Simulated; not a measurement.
# Surface bands of Al(111), 19 layers

Wanted: the surface levels of Al(111), 19 layers, and its levels against the vacuum.

Main program and level: unnamed code; plane-wave DFT, PBEsol, built-in PAW.

**What experiment says.**

“Properties of real metallic surfaces: Effects of density functional semilocality and van der Waals nonlocality” (2017, arxiv:1702.08515) quotes from earlier work for Al (clean (111) face, a compiled value): work function (clean (111) face, a compiled value) 4.32 eV.

**1. Starting point**

The cell holds 19 atoms: 19 Al. Cell: a = 2.864 Å, b = 2.864 Å, c = 60.089 Å, α = 90.0°, β = 90.0°, γ = 60.0°. Vacuum lies along c.

**2. Relaxing the slab**

The structure is relaxed first, because levels and dipoles at a surface follow the positions of the outer atoms.

The input, input.yaml:

```yaml
crystal:
  lattice:
    - [2.8637824638, 0.0, 0.0]
    - [1.4318912319, 2.4801083646, 0.0]
    - [0.0, 0.0, 60.0888346239]
  atoms:
    - { symbol: Al, position: [0.0, 0.0, 0.1497782418] }
    - { symbol: Al, position: [0.3333333333, 0.3333333333, 0.1886917705] }
    - { symbol: Al, position: [0.6666666667, 0.6666666667, 0.2276052992] }
    - { symbol: Al, position: [0.0, 0.0, 0.2665188278] }
    - { symbol: Al, position: [0.3333333333, 0.3333333333, 0.3054323565] }
    - { symbol: Al, position: [0.6666666667, 0.6666666667, 0.3443458852] }
    - { symbol: Al, position: [0.0, 0.0, 0.3832594139] }
    - { symbol: Al, position: [0.3333333333, 0.3333333333, 0.4221729426] }
    - { symbol: Al, position: [0.6666666667, 0.6666666667, 0.4610864713] }
    - { symbol: Al, position: [0.0, 0.0, 0.5] }
    - { symbol: Al, position: [0.3333333333, 0.3333333333, 0.5389135287] }
    - { symbol: Al, position: [0.6666666667, 0.6666666667, 0.5778270574] }
    - { symbol: Al, position: [0.0, 0.0, 0.6167405861] }
    - { symbol: Al, position: [0.3333333333, 0.3333333333, 0.6556541148] }
    - { symbol: Al, position: [0.6666666667, 0.6666666667, 0.6945676435] }
    - { symbol: Al, position: [0.0, 0.0, 0.7334811722] }
    - { symbol: Al, position: [0.3333333333, 0.3333333333, 0.7723947008] }
    - { symbol: Al, position: [0.6666666667, 0.6666666667, 0.8113082295] }
    - { symbol: Al, position: [0.0, 0.0, 0.8502217582] }
kpoints:
  mp_grid: { grid: [18, 18, 1] }
hamiltonian:
  xc: pbesol
scf:
  occupations: { method: fermi_dirac, width: 0.1 }
  convergence: { dr2_threshold: 1.0e-08 }
efield:
  axis: 3
  dipole_correction: true
  ramp_position: 0.97
  ramp_width: 0.06
relax:
  f_tol: 0.01
  max_steps: 60
  constraints: [{ sites: [3, 4, 5, 6, 7, 8, 9, 10, 11, 12, 13, 14, 15] }]
output:
  write_potential: true
  write_density: true
  volumetric_format: npy
```

Launch:

```console
$ dft run input.yaml --threads 2 --pin off --max-ram 3072MiB --backend cpu --events-out ev --progress --plain --runs-dir out
```

Numbers of over 12 decimals in the logs are rounded to 6 here.

Output:

```text
Engine: dft, aarch64-unknown-linux-gnu
Pseudopotentials: kind: paw
Pseudopotential: Al, paw, valence charge 3, recommended cutoff 420 eV (normal), Al.paw
Functional definition: PBEsol
  exchange = pbesol_x
  correlation = pbesol_c
Crystal: 19 atoms, lattice volume = 426.780 Å³
Basis set: ecut = 420 eV, 8385 PW (Γ), exchange–correlation on 40×40×810 points (8 copies of the dense FFT grid, shifted against one another)
Bands: 48, of which v1, the nominal top of the filled ones, is band 29 counted from 1 (28 counted from 0)
Symmetry: 6 space group operations
k-points: 37 of 324 (time reversal used)
Non-local potential: Al, projectors of the file, l = 0: 2, l = 1: 2, l = 2: 1
PAW form: soft (Blöchl's): semilocal exchange-correlation on the pseudo side does not see the compensation charge
PAW frozen core: Al, regenerated for the run's functional, and the local potential with it (the file was generated under x = pbe(κ = 0.804, μ = 0.219515), c = pbe(β = 0.066725))
PAW one-centre angular grid: Al, 110 points (default); XC on 64 Gauss nodes
Initial density: superposition of atomic densities (neutral atoms: chi_scale 0, normalization atom), corrected by the library's trained network
Initial wavefunctions: pseudopotential atomic-orbital guess
Functional: x = pbesol(κ = 0.804, μ = 0.123457), c = pbesol(β = 0.046)
SCF iter   1: F=—  HF=-9965.624235 eV  |F-HF|=—  |Δ(HF+E_count)|=         —  Δρ=9.57e-4  dr2=5.14e-2  ethr=1.77e-3  p=0.000 e·Å  D=1.93e-13 V/Å  ΔV_dip=-0.00 eV  dr2_dipole=6.37e-7  V_vac-E_F(+/−)=4.03/4.03 eV  ⟨swp⟩=12.9  Hψ=12357  notcnv=0  defer=43
efield: sawtooth ramp at fractional position 0.9700 (set: `efield.ramp_position`, or a place that a band, a saddle search or an elastic batch's reference lends), width 0.0600; the density the first Hamiltonian is built on has a dipole p = 0.000 e·Å; the dipole correction subtracts the counter field D = 1.93e-13 V/Å, which shifts the + side's vacuum level by -0.00 eV against the − side's; the planar-averaged density in the ramp window peaks in size at 8.9e-6 e/Å³
preconditioner: auto → LDOS  [metal: Δε(μ)=0.006 eV  Ē_g=7.141 eV  σ=0.100 eV  W_gap=0.01  n_scr=36 (ndim 8)  ℏωp=13.6 eV  f_vac=0.225  D(μ)=7.97/eV (n_scr^D=34)  β→1.0]
SCF iter   2: F=—  HF=-9965.624889 eV  |F-HF|=—  |Δ(HF+E_count)|=   6.54e-4  Δρ=2.39e-4  dr2=5.60e-4  ethr=9.01e-5  p=-0.000 e·Å  D=-1.08e-5 V/Å  ΔV_dip=0.00 eV  dr2_dipole=6.89e-7  V_vac-E_F(+/−)=4.11/4.11 eV  ⟨swp⟩=2.5  Hψ=2685  notcnv=0  defer=92
SCF iter   3: F=—  HF=-9965.624966 eV  |F-HF|=—  |Δ(HF+E_count)|=   7.70e-5  Δρ=5.92e-5  dr2=5.74e-5  ethr=9.82e-7  p=0.000 e·Å  D=5.09e-7 V/Å  ΔV_dip=-0.00 eV  dr2_dipole=1.24e-8  V_vac-E_F(+/−)=4.12/4.12 eV  ⟨swp⟩=3.0  Hψ=3390  notcnv=0  defer=92
SCF iter   4: F=—  HF=-9965.624963 eV  |F-HF|=—  |Δ(HF+E_count)|=   2.86e-6  Δρ=1.07e-5  dr2=1.91e-6  ethr=1.01e-7  p=0.000 e·Å  D=1.81e-7 V/Å  ΔV_dip=-0.00 eV  dr2_dipole=5.75e-11  V_vac-E_F(+/−)=4.12/4.12 eV  ⟨swp⟩=2.5  Hψ=2704  notcnv=0  defer=92
SCF iter   5: F=—  HF=-9965.624999 eV  |F-HF|=—  |Δ(HF+E_count)|=   3.58e-5  Δρ=3.58e-6  dr2=1.83e-7  ethr=3.36e-9  p=0.000 e·Å  D=7.24e-9 V/Å  ΔV_dip=-0.00 eV  dr2_dipole=2.05e-13  V_vac-E_F(+/−)=4.12/4.12 eV  ⟨swp⟩=2.5  Hψ=3033  notcnv=0  defer=92
SCF iter   6: F=-9965.624999 eV  HF=-9965.624999 eV  |F-HF|=5.81e-9  |Δ(HF+E_count)|=   3.20e-8  Δρ=8.24e-7  dr2=5.61e-9  ethr=1.75e-11  p=-0.000 e·Å  D=-2.54e-9 V/Å  ΔV_dip=0.00 eV  dr2_dipole=5.35e-13  V_vac-E_F(+/−)=4.12/4.12 eV  ⟨swp⟩=9.1  Hψ=12896  notcnv=0
SCF 1 converged in 6 iterations: F = -9965.624999 eV  dr2 = 5.61e-9
  greatest PAW one-centre occupation: 0.466 electrons in one spin orbital (limit 2), on the Al atom at site 0 (counted from 0), in its partial waves of l = 0
relax step   1: F+E_penalty+E_count = -9965.62499901 eV  Δ(F+E_penalty+E_count) = +0.000e0 eV  max|allowed force component| = 8.535e-2 eV/Å  Δτ_max = 0.0000 Å  (6 SCF iters, accepted)
Initial density: handed on by an earlier stage of this run
Initial wavefunctions: those handed on with the density
iter 1 solved again at ethr=3.60e-4 eV; its pass at ethr=3.10e-3 eV (dr2=2.05e-1 eV) is discarded
SCF iter   1: F=—  HF=-9965.645424 eV  |F-HF|=—  |Δ(HF+E_count)|=         —  Δρ=1.75e-3  dr2=2.25e-1  ethr=3.60e-4  p=-0.000 e·Å  D=-2.54e-9 V/Å  ΔV_dip=0.00 eV  dr2_dipole=2.82e-11  V_vac-E_F(+/−)=4.13/4.13 eV  ⟨swp⟩=1.4  Hψ=6374  notcnv=0  defer=179
efield: sawtooth ramp at fractional position 0.9700 (set: `efield.ramp_position`, or a place that a band, a saddle search or an elastic batch's reference lends), width 0.0600; the density the first Hamiltonian is built on has a dipole p = -0.000 e·Å; the dipole correction subtracts the counter field D = -2.54e-9 V/Å, which shifts the + side's vacuum level by +0.00 eV against the − side's; the planar-averaged density in the ramp window peaks in size at 3.2e-7 e/Å³
preconditioner: auto → LDOS  [metal: Δε(μ)=0.006 eV  Ē_g=7.160 eV  σ=0.100 eV  W_gap=0.02  n_scr=36 (ndim 8)  ℏωp=13.6 eV  f_vac=0.229  D(μ)=7.95/eV (n_scr^D=34)  β→1.0]
SCF iter   2: F=—  HF=-9965.635229 eV  |F-HF|=—  |Δ(HF+E_count)|=   1.02e-2  Δρ=3.59e-4  dr2=1.62e-3  ethr=3.60e-4  p=0.000 e·Å  D=1.26e-7 V/Å  ΔV_dip=-0.00 eV  dr2_dipole=4.61e-11  V_vac-E_F(+/−)=4.09/4.09 eV  ⟨swp⟩=1.9  Hψ=1756  notcnv=0  defer=179
SCF iter   3: F=—  HF=-9965.633998 eV  |F-HF|=—  |Δ(HF+E_count)|=   1.23e-3  Δρ=8.87e-5  dr2=3.64e-4  ethr=2.83e-6  p=0.000 e·Å  D=1.64e-7 V/Å  ΔV_dip=-0.00 eV  dr2_dipole=1.59e-10  V_vac-E_F(+/−)=4.11/4.11 eV  ⟨swp⟩=2.4  Hψ=2964  notcnv=0  defer=179
SCF iter   4: F=—  HF=-9965.633996 eV  |F-HF|=—  |Δ(HF+E_count)|=   1.54e-6  Δρ=3.65e-5  dr2=7.87e-5  ethr=6.38e-7  p=0.000 e·Å  D=2.80e-8 V/Å  ΔV_dip=-0.00 eV  dr2_dipole=6.77e-11  V_vac-E_F(+/−)=4.11/4.11 eV  ⟨swp⟩=1.3  Hψ=1680  notcnv=0  defer=179
SCF iter   5: F=—  HF=-9965.633970 eV  |F-HF|=—  |Δ(HF+E_count)|=   2.60e-5  Δρ=8.99e-6  dr2=1.70e-6  ethr=1.38e-7  p=-0.000 e·Å  D=-2.20e-8 V/Å  ΔV_dip=0.00 eV  dr2_dipole=1.21e-12  V_vac-E_F(+/−)=4.11/4.11 eV  ⟨swp⟩=1.6  Hψ=1786  notcnv=0  defer=179
SCF iter   6: F=—  HF=-9965.634007 eV  |F-HF|=—  |Δ(HF+E_count)|=   3.69e-5  Δρ=2.80e-6  dr2=2.12e-7  ethr=2.99e-9  p=-0.000 e·Å  D=-1.04e-8 V/Å  ΔV_dip=0.00 eV  dr2_dipole=8.42e-12  V_vac-E_F(+/−)=4.12/4.12 eV  ⟨swp⟩=2.8  Hψ=3283  notcnv=0  defer=178
SCF iter   7: F=—  HF=-9965.634007 eV  |F-HF|=—  |Δ(HF+E_count)|=   1.15e-8  Δρ=1.40e-6  dr2=3.85e-8  ethr=3.73e-10  p=-0.000 e·Å  D=-1.12e-8 V/Å  ΔV_dip=0.00 eV  dr2_dipole=8.10e-13  V_vac-E_F(+/−)=4.12/4.12 eV  ⟨swp⟩=2.9  Hψ=2871  notcnv=0  defer=178
SCF iter   8: F=—  HF=-9965.634007 eV  |F-HF|=—  |Δ(HF+E_count)|=   4.69e-9  Δρ=6.10e-7  dr2=1.02e-8  ethr=1.75e-11  p=-0.000 e·Å  D=-1.64e-9 V/Å  ΔV_dip=0.00 eV  dr2_dipole=8.20e-12  V_vac-E_F(+/−)=4.12/4.12 eV  ⟨swp⟩=9.7  Hψ=10862  notcnv=0
SCF iter   9: F=-9965.634007 eV  HF=-9965.634007 eV  |F-HF|=3.82e-10  |Δ(HF+E_count)|=  5.11e-10  Δρ=1.58e-7  dr2=6.03e-10  ethr=1.75e-11  p=-0.000 e·Å  D=-1.67e-9 V/Å  ΔV_dip=0.00 eV  dr2_dipole=4.60e-13  V_vac-E_F(+/−)=4.12/4.12 eV  ⟨swp⟩=9.0  Hψ=9320  notcnv=0
SCF 2 converged in 9 iterations: F = -9965.634007 eV  dr2 = 6.03e-10
  greatest PAW one-centre occupation: 0.466 electrons in one spin orbital (limit 2), on the Al atom at site 18 (counted from 0), in its partial waves of l = 0
relax step   2: F+E_penalty+E_count = -9965.63400689 eV  Δ(F+E_penalty+E_count) = -9.008e-3 eV  max|allowed force component| = 2.321e-2 eV/Å  Δτ_max = 0.0973 Å  (9 SCF iters, accepted)
SCF iter   1: F=—  HF=-9965.634165 eV  |F-HF|=—  |Δ(HF+E_count)|=         —  Δρ=1.03e-4  dr2=3.71e-4  ethr=4.26e-6  p=-0.000 e·Å  D=-1.67e-9 V/Å  ΔV_dip=0.00 eV  dr2_dipole=1.37e-12  V_vac-E_F(+/−)=4.12/4.12 eV  ⟨swp⟩=2.4  Hψ=3514  notcnv=0  defer=180
efield: sawtooth ramp at fractional position 0.9700 (set: `efield.ramp_position`, or a place that a band, a saddle search or an elastic batch's reference lends), width 0.0600; the density the first Hamiltonian is built on has a dipole p = -0.000 e·Å; the dipole correction subtracts the counter field D = -1.67e-9 V/Å, which shifts the + side's vacuum level by +0.00 eV against the − side's; the planar-averaged density in the ramp window peaks in size at 3.0e-7 e/Å³
preconditioner: auto → LDOS  [metal: Δε(μ)=0.009 eV  Ē_g=7.155 eV  σ=0.100 eV  W_gap=0.02  n_scr=36 (ndim 8)  ℏωp=13.6 eV  f_vac=0.228  D(μ)=7.96/eV (n_scr^D=34)  β→1.0]
SCF iter   2: F=—  HF=-9965.634115 eV  |F-HF|=—  |Δ(HF+E_count)|=   4.96e-5  Δρ=7.60e-5  dr2=8.01e-5  ethr=6.51e-7  p=0.000 e·Å  D=2.13e-9 V/Å  ΔV_dip=-0.00 eV  dr2_dipole=1.52e-12  V_vac-E_F(+/−)=4.12/4.12 eV  ⟨swp⟩=2.6  Hψ=3099  notcnv=0  defer=181
SCF iter   3: F=—  HF=-9965.634082 eV  |F-HF|=—  |Δ(HF+E_count)|=   3.32e-5  Δρ=1.04e-5  dr2=2.15e-6  ethr=1.40e-7  p=-0.000 e·Å  D=-6.97e-9 V/Å  ΔV_dip=0.00 eV  dr2_dipole=1.80e-16  V_vac-E_F(+/−)=4.12/4.12 eV  ⟨swp⟩=2.4  Hψ=2538  notcnv=0  defer=181
SCF iter   4: F=—  HF=-9965.634118 eV  |F-HF|=—  |Δ(HF+E_count)|=   3.62e-5  Δρ=1.93e-6  dr2=4.69e-8  ethr=3.76e-9  p=-0.000 e·Å  D=-6.84e-9 V/Å  ΔV_dip=0.00 eV  dr2_dipole=6.71e-13  V_vac-E_F(+/−)=4.12/4.12 eV  ⟨swp⟩=2.1  Hψ=2819  notcnv=0  defer=180
SCF iter   5: F=-9965.634118 eV  HF=-9965.634118 eV  |F-HF|=2.96e-9  |Δ(HF+E_count)|=   1.48e-8  Δρ=4.38e-7  dr2=8.18e-10  ethr=1.75e-11  p=-0.000 e·Å  D=-9.97e-10 V/Å  ΔV_dip=0.00 eV  dr2_dipole=1.44e-14  V_vac-E_F(+/−)=4.12/4.12 eV  ⟨swp⟩=10.4  Hψ=11552  notcnv=0
SCF 3 converged in 5 iterations: F = -9965.634118 eV  dr2 = 8.18e-10
relax step   3: F+E_penalty+E_count = -9965.63411829 eV  Δ(F+E_penalty+E_count) = -1.114e-4 eV  max|allowed force component| = 5.281e-3 eV/Å  Δτ_max = 0.0031 Å  (5 SCF iters, accepted)
NSCF: frozen V_eff on 37 k-points
the search or the solves at the SCF's close seem to have found levels that the self-consistency loop had missed (the run counts 5). By its estimate they hold under 1e-12 electrons; where the run keeps them, the occupations were computed again with them
WARN: The output density's exchange-correlation potential varies sharply where the density is thin. Do not read a vacuum level from v_tot or v_xc, or from such a field of the output density. On a cell that repeats whose density bears no net charge and no dipole along the vacuum's axis use v_es (v_loc + v_h of the components); under efield.dipole_correction with no amplitude use v_es + v_field, which holds any externa [...]
SCF converged after 5 iterations
Free energy (F): -9965.634118 eV
Harris-Foulkes:  -9965.634118 eV  (|F-HF|=2.96e-9)
Internal energy: -9965.372804 eV  (E = F + TS)
E sigma→0 (E₀):  -9965.503461 eV
Entropy (-TS):   -0.261314 eV (-13.753 meV/atom)
Fermi energy:    4.713755 eV
Dipole field:    D = -0.000000 V/Å  (p = -0.000000 e·Å, saw-weighted, corrected)
Work function:   Φ+ = 4.1173 eV   Φ− = 4.1173 eV
Levels:          The Fermi level and band energies are counted from a zero that moves with the ramp; work functions are not
--- Per-component energies (eV) ---
  E_band       = 20.877533
  E_kinetic    = 429.539492
  E_local      = -28452.110555  (includes V_loc(G=0)·N_el)
  E_nonlocal   = 197.166176
  E_hartree    = 14232.581342
  E_xc         = -745.956129
  E_vxc        = -550.473577  (∫ρ·V_xc dr)
  E_paw        = -8639.161902  (= ΣΔE_a)
  E_vpaw       = -68.406451  (= ΣTr[D̂ρ^β])
  E_aug_tail   = -0.000048  (compensation charges beyond the density's cutoff)
  E_efield     = 0.000000  (sawtooth field / dipole correction)
  E_vefield    = -0.000000  (∫n·V_field dr)
  E_ewald      = 13012.205178
  E_core_change = 0.363642  (= ΣΔE_core)
  E_smearing   = -0.261314  (= −TS)
  E_closure    = 0.000000  (closes the sum)
  Σ components = -9965.634118   (vs F -9965.634118, Δ=0.00e0)
--- Forces (eV/Å), atoms counted from 1 ---
  atom   1  Al    -0.00000000     0.00000000    -0.00346255
  atom   2  Al     0.00000000     0.00000000     0.00528089
  atom   3  Al    -0.00000000    -0.00000000    -0.00369728
  atom   4  Al    -0.00000000    -0.00000000     0.09239858
  atom   5  Al     0.00000000    -0.00000000     0.01982039
  atom   6  Al    -0.00000000     0.00000000    -0.00714988
  atom   7  Al     0.00000000     0.00000000     0.00190408
  atom   8  Al     0.00000000    -0.00000000    -0.00001585
  atom   9  Al    -0.00000000    -0.00000000    -0.00836226
  atom  10  Al     0.00000000     0.00000000     0.00000008
  atom  11  Al    -0.00000000     0.00000000     0.00836230
  atom  12  Al    -0.00000000     0.00000000     0.00001581
  atom  13  Al     0.00000000    -0.00000000    -0.00190422
  atom  14  Al     0.00000000    -0.00000000     0.00714990
  atom  15  Al     0.00000000     0.00000000    -0.01982026
  atom  16  Al     0.00000000     0.00000000    -0.09239863
  atom  17  Al    -0.00000000     0.00000000     0.00369727
  atom  18  Al     0.00000000    -0.00000000    -0.00528121
  atom  19  Al    -0.00000000    -0.00000000     0.00346285
  max |Σ_I F_I| component: 2.91e-8 eV/Å
--- Band table (eV; the first three rows and the last of 37) ---
  k-point 0: bands = [... 25 lower, 4.9949, 5.7858, 6.5778, 7.3424, 8.0284, 8.5090, 8.9999, 9.0962, ... 15 higher]
  k-point 1: bands = [... 25 lower, 5.0620, 5.8520, 6.6431, 7.4072, 8.0939, 8.5782, 9.0673, 9.1651, ... 15 higher]
  k-point 2: bands = [... 25 lower, 5.2613, 6.0480, 6.8354, 7.5966, 8.2841, 8.7807, 9.2617, 9.3667, ... 15 higher]
  k-point 36: bands = [... 25 lower, 2.7402, 2.7625, 3.0228, 3.0228, 3.0369, 3.3099, 3.3099, 3.3187, ... 15 higher]
--- Relaxed structure (3 steps of the walk, 3 accepted, 0 SCFs on fresh bases) ---
  F+E_penalty+E_count = -9965.63411829 eV   max|allowed force component| = 5.281e-3 eV/Å
  atoms:
    - { symbol: Al, position: [0, 0, 0.151417] }
    - { symbol: Al, position: [0.333333, 0.333333, 0.190069] }
    - { symbol: Al, position: [0.666667, 0.666667, 0.228197] }
    - { symbol: Al, position: [0.0, 0.0, 0.2665188278] }
    - { symbol: Al, position: [0.333333, 0.333333, 0.3054323565] }
    - { symbol: Al, position: [0.666667, 0.666667, 0.344346] }
    - { symbol: Al, position: [0.0, 0.0, 0.383259] }
    - { symbol: Al, position: [0.333333, 0.333333, 0.422173] }
    - { symbol: Al, position: [0.666667, 0.666667, 0.461086] }
    - { symbol: Al, position: [0.0, 0.0, 0.500000] }
    - { symbol: Al, position: [0.333333, 0.333333, 0.5389135287] }
    - { symbol: Al, position: [0.666667, 0.666667, 0.577827] }
    - { symbol: Al, position: [0.0, 0.0, 0.6167405861] }
    - { symbol: Al, position: [0.333333, 0.333333, 0.655654] }
    - { symbol: Al, position: [0.666667, 0.666667, 0.6945676435] }
    - { symbol: Al, position: [0.0, 0.0, 0.733481] }
    - { symbol: Al, position: [0.333333, 0.333333, 0.771803] }
    - { symbol: Al, position: [0.666667, 0.666667, 0.809931] }
    - { symbol: Al, position: [0, 0, 0.848583] }
```

The job ended after 5.3 min (2 threads of Arm Neoverse N1, shared host; peak memory 0.93 GiB; 8.1 min of CPU time).

The steps of the relaxation:

```tsv
step	energy less that of the first step (eV)	largest force component (eV/Å)
1	0.0000	0.0854
2	-0.0090	0.0232
3	-0.0091	0.0053
```

The run keeps the 6 symmetry operations that it works with, so distortions that break them were not tested.

The atoms that moved most (Å):

```tsv
atom	dx	dy	dz	length
Al19	0.000	0.000	-0.098	0.098
Al1	0.000	0.000	0.098	0.098
Al18	0.000	0.000	-0.083	0.083
Al2	0.000	0.000	0.083	0.083
Al17	0.000	0.000	-0.036	0.036
Al3	0.000	0.000	0.036	0.036
```

This step gave:

```
energy at zero smearing   : -9965.5035 eV
work function, upper face : 4.117 eV
```

The relaxation took 3 steps and lowered the energy by 0.0091 eV; the largest force on the free atoms ends at 0.0053 eV/Å.

The work function of the upper face is 4.12 eV.

(Part 1 of 2 ends here.)

[Logs are printed without paths, hosts, clocks, repeated set-up lines and the standing remarks that a program may print on its own settings, such as how far it seeks lower states.]

[Hosts, paths, dates, database ids (printed as entryN), source tags and the programs' standing remarks are cut or masked in the printed files.]

[Maps of the electrostatic potential energy from the program leave out the sawtooth potential of an applied field or a dipole correction, so their vacuum need not be flat; planar profiles and work functions include it.]
